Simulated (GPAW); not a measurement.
Consider CaS (Oldhamite, Fm-3m).

```
Ca S
1.0
     0.00000    2.84300    2.84300
     2.84300    0.00000    2.84300
     2.84300    2.84300    0.00000
Ca S
1 1
Direct
  0.00000 0.00000 0.00000
  0.50000 0.50000 0.50000
```

Absorber: atom 2, with 6 Ca at 2.84 Å (octahedral, site symmetry m-3m). Method: GPAW, PBE, full core hole (charged cell), 8-atom cell with 5.7 Å between holes, 4×4×4 k points, dipole transitions, Gaussian full width 0.9 eV up to 4 eV, rising linearly to 3.5 eV at 25 eV.

The database entry behind the starting cell differs from later determinations by our own check (0.1 to 0.3 % short, probably kX units), so it need not match the best structure at ambient conditions.

Q: Predict the near-edge structure at the S K edge.

Main maxima up to 24 eV above the zero (height): 3.1 eV (2.43), 4.7 eV (1.80), 7.3 eV (2.18), 11.8 eV (0.80) and 16.1 eV (1.23). A K edge sees empty p states on the absorber. The total-energy difference plus the lowest empty eigenvalue puts the zero at 2483.06 eV. One term is added: -16.94 eV, since the hole is spin-paired here and a spin-polarised one costs that much less in the free atom (computed apart). The photon energy is then 2466.12 eV. The functional and the charged cell's background leave an error of a few eV in such absolute values.

The S K spectrum (energy from the lowest empty level; intensity scaled to a mean of 1 over the first 20 eV):

| E (eV) | intensity |
| --- | --- |
| -2.0 | 0.00 |
| -1.0 | 0.00 |
| 0.0 | 0.02 |
| 1.0 | 0.35 |
| 2.0 | 0.69 |
| 3.0 | 2.36 |
| 4.0 | 1.25 |
| 5.0 | 1.57 |
| 6.0 | 0.89 |
| 7.0 | 2.02 |
| 8.0 | 1.62 |
| 9.0 | 0.59 |
| 10.0 | 0.32 |
| 11.0 | 0.64 |
| 12.0 | 0.79 |
| 13.0 | 0.71 |
| 14.0 | 0.78 |
| 15.0 | 1.02 |
| 16.0 | 1.23 |
| 17.0 | 1.08 |
| 18.0 | 0.83 |
| 19.0 | 0.82 |
| 20.0 | 0.91 |
| 21.0 | 0.93 |
| 22.0 | 0.89 |
| 23.0 | 1.00 |
| 24.0 | 1.32 |
| 25.0 | 1.66 |
| 26.0 | 1.72 |
| 27.0 | 1.45 |
| 28.0 | 1.08 |

The holes are only 5.7 Å apart, so the shape is probably not converged with cell size; no larger cell was run here. The mesh is coarse (0.28 Å⁻¹ between points), so small maxima may be mesh ripples. Lifetime broadening is put in by hand, and intensities beyond about 20 eV depend on it and on the partial waves. The structure is a published determination, not relaxed.

Run times and hardware (GPAW, PBE, CaS, cutoff 430 eV), all on 4 MPI ranks of Intel Xeon Platinum 8488C (Sapphire Rapids), shared host:

| run | atoms | k-mesh | spectrum's k-mesh | empty bands | core hole | wall time |
| --- | --- | --- | --- | --- | --- | --- |
| SCF | 2 | 8×8×8 | – | – | – | 5.3 s |
| core-level spectrum | 8 | 3×3×3 | 4×4×4 | 112 | FCH | 23 s |

[Banner, clock and machine lines of the logs are left out without a mark of their own.]

[Logs are printed without paths, hosts, clocks, repeated set-up lines and the standing remarks that a program may print on its own settings, such as how far it seeks lower states.]

[Hosts, paths, dates, database ids (printed as entryN), source tags and the programs' standing remarks are cut or masked in the printed files.]

[Lists of maxima count a maximum above −3 eV only where it reaches 4 % of the highest in the window and stands out from its surroundings by 2 % of it (1.5 % where it reaches 55 %); shoulders and weaker maxima are passed over, and of the rest the first, up to two pre-edge ones and the few strongest are named.]
